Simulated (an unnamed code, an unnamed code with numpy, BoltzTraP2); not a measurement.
## TlCl: Seebeck coefficient, 300 K against p-type doping, fitted and tested on a withheld row

The database entry behind the starting cell differs from later determinations by our own check (0.1 to 0.3 % short, probably kX units), so it need not match the best structure at ambient conditions.

System: TlCl, 1 Tl and 1 Cl in the cell, space group Pm-3m. Cell as run: a = 3.694, b = 3.694, c = 3.694 Å, angles 90.0, 90.0, 90.0°, 2 atoms. From the study “TlCl: band edges, effective masses and transport”.

Method: DFT LDA, scalar-relativistic, plane waves, PAW (unnamed code). Settings shared by all rows: cutoff 420 eV. Semilocal functionals usually give gaps that are too small, and light masses that are too light along with them. Spin–orbit coupling is left out, which can shift and split bands of the heavier elements.

Boltzmann transport in rigid bands with a constant relaxation time, without phonon drag. Mean of the diagonal.

Results; the value marked ? is withheld:

| p-type doping (cm⁻³) | Seebeck coefficient, 300 K (μV/K) |
| --- | --- |
| 1.000e17 | 651.0 |
| 1.000e18 | 453.2 |
| 3.000e18 | ? |
| 1.000e19 | 259.9 |
| 3.000e19 | 175.4 |
| 1.000e20 | 99.7 |
| 3.000e20 | 55.1 |
| 1.000e21 | 30.6 |

Q: What Seebeck coefficient, 300 K should the row at p-type doping = 3.000e18 cm⁻³ hold? Fit a suitable law to the other rows.

**Law.** For a non-degenerate semiconductor the Seebeck coefficient moves by (k/e) ln 10 = 198 μV/K for each decade of carriers, a straight line in log10 n. Only rows with |S| over 200 μV/K (a picked bound, near the onset of degeneracy) and past any maximum of |S| are used. In symbols, S = c0 + c1 log10 n, with Seebeck coefficient, 300 K in μV/K.

**Fit.** Least squares on 3 rows: the means are 18 for log10 n and 454.7 for the value; the sums about the means are Sxx = 2 and Sxy = -391.1. So c1 = Sxy/Sxx = -195.55 and c0 = 454.7 − c1 × 18 = 3974.6.

| p-type doping (cm⁻³) | log10 n | computed | fit | computed − fit |
| --- | --- | --- | --- | --- |
| 1.000e17 | 17 | 651.0 | 650.25 | 0.75 |
| 1.000e18 | 18 | 453.2 | 454.70 | -1.50 |
| 1.000e19 | 19 | 259.9 | 259.15 | 0.75 |

The slope is -196 μV/K a decade, 99 % of the non-degenerate 198.

**Prediction.** At p-type doping = 3.000e18 cm⁻³, log10 n = 18.477, so the law predicts 361.42 μV/K. The computed value is 359.7 μV/K, 1.72 below the prediction (0.5 % of it). The row lies between fitted rows, so this is an interpolation.

Wall times in the study that this comes from, which may hold more runs than are used here (unnamed code, LDA, TlCl, 2 atoms, cutoff 420 eV), all on 2 threads of Arm Neoverse V1, shared host:

| run | k-mesh | dense mesh | runs | wall time |
| --- | --- | --- | --- | --- |
| SCF | 6×6×6 | – | 1 | 0.68 s |
| cell relaxation | 8×8×8 | – | 3 | 2 to 5 s each |
| SCF, dense-mesh levels and bands, from a saved state | 8×8×8 | 18×18×18 | 1 | 4.9 s |
| SCF and states at listed k-points, from a saved state | 8×8×8 | – | 1 | 3.8 s |

[Hosts, paths, dates, database ids (printed as entryN), source tags and the programs' standing remarks are cut or masked in the printed files.]
